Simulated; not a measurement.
# PbF4 (model structure): what the settings do to the optical spectrum, part 2 of 2

How far do the settings move the optical read-outs of PbF4 (model structure)? The cell was made here by substitution or stacking, whether or not such a phase is known.

DFT, PBE, plane-wave PAW, default files, scalar-relativistic, independent-particle optical response without local fields.

So far. Step 4 (Coarser mesh, 6×6×1): The static polarisability stays at 0.659 Å, the least direct gap stays at 2.76 eV, the onset stays at 3.03 eV and the strongest peak stays at 9.13 eV, in 48 % of the base run's time. Step 5 (Functional LDA): The static polarisability goes from 0.659 to 0.689 Å, the least direct gap goes from 2.76 to 2.63 eV, the onset goes from 3.03 to 2.90 eV and the strongest peak goes from 9.13 to 8.93 eV, at about the same cost.

### 7. Functional r2SCAN

r2SCAN is a meta-GGA; through the kinetic-energy density it tends to open gaps somewhat over a GGA.

This step: DFT, r2SCAN, plane-wave PAW, default files, scalar-relativistic, independent-particle optical response without local fields.

input.yaml reads:

```yaml
crystal:
  lattice:
    - [4.3852995065, 0.0, 0.0]
    - [4.3852995065, 4.3852995065, 0.0]
    - [0.0, 0.0, 18.96]
  atoms:
    - { symbol: Pb, position: [0.0, 0.0, 0.5] }
    - { symbol: F, position: [0.5, 0.5, 0.5] }
    - { symbol: F, position: [0.5, 0.0, 0.5] }
    - { symbol: F, position: [0.0, 0.0, 0.6044207312] }
    - { symbol: F, position: [0.0, 0.0, 0.3955792688] }
kpoints:
  mp_grid: { grid: [9, 9, 1] }
scf:
  occupations: { method: fixed }
hamiltonian:
  xc: r2scan
  pseudopotentials: { kind: paw }
output:
  optics:
    e_range: [0, 15]
    de: 0.05
    sigma: 0.15
    nscf_kmesh: { grid: [12, 12, 1] }
    bands: { spectra_wanted_up_to: 15 }
```

Command:

```sh
$ dft run input.yaml --threads 4 --pin off --max-ram 8192MiB --backend cpu --events-out ev --progress --plain --runs-dir out
```

Numbers of over 12 decimals in the logs are rounded to 6 here.

The log of the run:

```text
[...]
Crystal: 5 atoms, lattice volume = 364.617 Å³
Basis set: ecut = 500 eV, 9165 PW (Γ), exchange–correlation on 128×192×576 points (64 copies of the dense FFT grid, shifted against one another)
Bands: 26, of which v1, the nominal top of the filled ones, is band 21 counted from 1 (20 counted from 0)
[...]
k-points: 15 of 81
[...]
SCF 1 converged in 10 iterations: F = -15158.156392 eV  dr2 = 1.58e-12
[...]
SCF converged after 10 iterations
Free energy (F): -15158.156392 eV
[...]
Fermi energy:    -8.588508 eV
[...]
(head of the table of spectra)
# eps_inf(xx yy zz) = 1.371236 1.371236 1.524512
# eps_inf_bands = all
# eps_inf_summed_bands(xx yy zz) = 1.302155 1.302155 1.456447
# eps_inf_completed(xx yy zz) = 1.371236 1.371236 1.524512
# k_sum = mesh_cells
# eps2_relative_error = 0.0008
# eps_inf_relative_error = 0.0056
# f_sum_n_eff(xx yy zz) = 10.653601 10.653601 10.845013 of n_electrons = 42.000000
# f_sum_n_eff_momentum_only(xx yy zz) = 7.901546 7.901546 8.639066
# n_bands = 56
# n_bands_set_by = photon_energy
# valid_up_to_ev = 19.977597
# evaluated_top_ev = 44.300000
# all_electron_strengths = true
# band_completion = completed
# lanczos_steps = 11
# wanted_up_to_ev = 15.000000
# change_inside_cells = 0.0012 (estimated)
```

Elapsed: 42 s, on 4 threads of Intel Xeon Platinum 8488C (Sapphire Rapids), shared host; peak memory 2.2 GiB.

This step gave:

| Property | Result |
| --- | --- |
| static polarisability along x | 0.5601 Å |
| onset (0.5 % absorbance, or the direct gap if higher) | 3.596 eV |
| strongest absorbance peak | 9.877 eV |
| peak absorbance | 4.777 % |
| least direct gap on the mesh | 3.308 eV |
| bands summed | 56 |
| spectra valid up to | 19.98 eV |
| electrons in the f-sum | 10.65 |

The absorbance of the free sheet has structure finer than the step of the table below, so its rows give means over 0.5 eV, whole bins alone (the curve runs from 0 to 15 eV). Peaks (eV: height): base run 4.25: 2.38, 4.95: 2.93, 6.15: 4.54, 9.15: 5.75, 9.85: 4.59, 12.05: 3.31, 14.40: 3.53; functional r2SCAN 4.80: 2.73, 5.45: 2.49, 6.70: 4.54, 9.90: 4.76, 10.80: 4.28, 13.00: 3.63, 14.05: 2.98.

The runs together. Absorbance of the free sheet against photon energy; means over each step:

```tsv
photon energy (eV)	base run (%)	functional r2SCAN (%)
2.0	0	0
2.5	0.00698	0
3.0	0.400	0.00219
3.5	1.03	0.338
4.0	1.92	0.843
4.5	1.86	2.05
5.0	2.24	2.11
5.5	0.558	1.95
6.0	2.89	0.497
6.5	2.16	2.39
7.0	0.965	2.55
7.5	0.239	1.09
8.0	0.0263	0.334
8.5	0.0586	0.0399
9.0	3.64	0.0302
9.5	4.10	1.08
10.0	4.19	4.18
10.5	3.70	3.63
11.0	2.55	3.78
11.5	2.43	3.47
12.0	3.12	2.65
12.5	2.44	2.24
13.0	2.54	3.30
13.5	2.30	2.37
14.0	2.08	2.65
14.5	3.32	2.24
```

The static polarisability goes from 0.659 to 0.560 Å, the least direct gap goes from 2.76 to 3.31 eV, the onset goes from 3.03 to 3.60 eV and the strongest peak goes from 9.13 to 9.88 eV, at 2.3 times the base run's time.

### 8. Uniaxial strain, x -4.0 %

How does the response follow a deformation of the cell?

This step: DFT, PBE, plane-wave PAW, default files, scalar-relativistic, independent-particle optical response without local fields.

input.yaml, as its differences from that of step 7:

```diff
@@ -2,4 +2,4 @@
   lattice:
-    - [4.3852995065, 0.0, 0.0]
-    - [4.3852995065, 4.3852995065, 0.0]
+    - [4.2098875262, 0.0, 0.0]
+    - [4.2098875262, 4.3852995065, 0.0]
     - [0.0, 0.0, 18.96]
@@ -16,3 +16,3 @@
 hamiltonian:
-  xc: r2scan
+  xc: pbe
   pseudopotentials: { kind: paw }
```

The log of the run:

```text
[...]
Crystal: 5 atoms, lattice volume = 350.032 Å³
Basis set: ecut = 420 eV, 6831 PW (Γ)
Bands: 26, of which v1, the nominal top of the filled ones, is band 21 counted from 1 (20 counted from 0)
[...]
k-points: 25 of 81
[...]
SCF 1 converged in 10 iterations: F = -15137.774370 eV  dr2 = 3.03e-12
[...]
SCF converged after 10 iterations
Free energy (F): -15137.774370 eV
[...]
Fermi energy:    -7.894284 eV
[...]
(head of the table of spectra)
# eps_inf(xx yy zz) = 1.424537 1.434087 1.596751
# eps_inf_bands = all
# eps_inf_summed_bands(xx yy zz) = 1.356787 1.367869 1.529704
# eps_inf_completed(xx yy zz) = 1.424537 1.434087 1.596751
# k_sum = mesh_cells
# eps2_relative_error = 0.0006
# eps_inf_relative_error = 0.0051
# f_sum_n_eff(xx yy zz) = 11.636467 11.764814 11.706114 of n_electrons = 42.000000
# f_sum_n_eff_momentum_only(xx yy zz) = 9.287418 9.367082 9.928096
# n_bands = 59
# n_bands_set_by = photon_energy
# valid_up_to_ev = 20.304865
# evaluated_top_ev = 43.900000
# all_electron_strengths = true
# band_completion = completed
# lanczos_steps = 10
# wanted_up_to_ev = 15.000000
# change_inside_cells = 0.0013 (estimated)
```

The job ended after 30 s (4 threads; peak memory 1.7 GiB; 1.9 min of CPU time).

Numbers from this step:

* static polarisability along x: 0.6405 Å
* onset (0.5 % absorbance, or the direct gap if higher): 3.514 eV
* strongest absorbance peak: 9.476 eV
* peak absorbance: 5.677 %
* least direct gap on the mesh: 2.818 eV
* bands summed: 59
* spectra valid up to: 20.30 eV
* program's estimate of the k-sum error in Im epsilon: 0.06 %
* electrons in the f-sum: 11.64

The atoms keep their fractional positions in the strained cell; they aren't relaxed.

The static polarisability goes from 0.659 to 0.641 Å, the least direct gap goes from 2.76 to 2.82 eV, the onset goes from 3.03 to 3.51 eV and the strongest peak goes from 9.13 to 9.48 eV, at 1.7 times the base run's time.

### 9. The ladder

Missteps, static runs and runs along another axis are left out of this table.

Times are for 4 threads of Intel Xeon Platinum 8488C (Sapphire Rapids), shared host. The series side by side:

```tsv
no.	run	static polarisability along x (Å)	least direct gap on the mesh (eV)	onset (0.5 % absorbance, or the direct gap if higher) (eV)	strongest absorbance peak (eV)	time	memory (GiB)
1	spectrum	0.6589	2.757	3.030	9.127	18 s	1.3
2	coarser mesh, 6×6×1	0.6592	2.757	3.031	9.128	8.5 s	1.2
3	functional LDA	0.6888	2.628	2.897	8.927	18 s	1.3
4	functional r2SCAN	0.5601	3.308	3.596	9.877	42 s	2.2
5	uniaxial strain, x -4.0 %	0.6405	2.818	3.514	9.476	30 s	1.7
```

### 10. Summary of results

```
static polarisability along x                         : 0.659 Å
onset (0.5 % absorbance, or the direct gap if higher) : 3.03 eV
strongest absorbance peak                             : 9.13 eV
peak absorbance                                       : 5.79 %
```

The static polarisability, missteps apart, moves most in “functional r2SCAN” (-15 %), “functional LDA” (+5 %) and “uniaxial strain, x -4.0 %” (-3 %). It changes by under 1 % in “coarser mesh, 6×6×1”. In the base run the highest peak of the absorbance is 5.8 % of normally incident light, at 9.13 eV (E ∥ x, up to 15 eV). Across the runs of step 9 the static polarisability along x runs from 0.560 Å (functional r2SCAN) to 0.689 Å (functional LDA), while the wall time spans a factor of 4.9. Excitons and phonon-assisted transitions are missing, and so are local fields; PBE gaps are as a rule too small, which pulls the onset down and the polarisability up, while the missing spin-orbit coupling works the other way with such heavy atoms. In the base run ε includes the program's bounded estimate of what the bands above those summed add. Spin-orbit coupling is left out although heavy atoms are present. In the base run the cell is 19.0 Å high, and the in-plane polarisability is (ε − 1) times that height over 4π; a run in another cell uses its own height.

[Logs are printed without paths, hosts, clocks, repeated set-up lines and the standing remarks that a program may print on its own settings, such as how far it seeks lower states.]

[Hosts, paths, dates, database ids (printed as entryN), source tags and the programs' standing remarks are cut or masked in the printed files.]
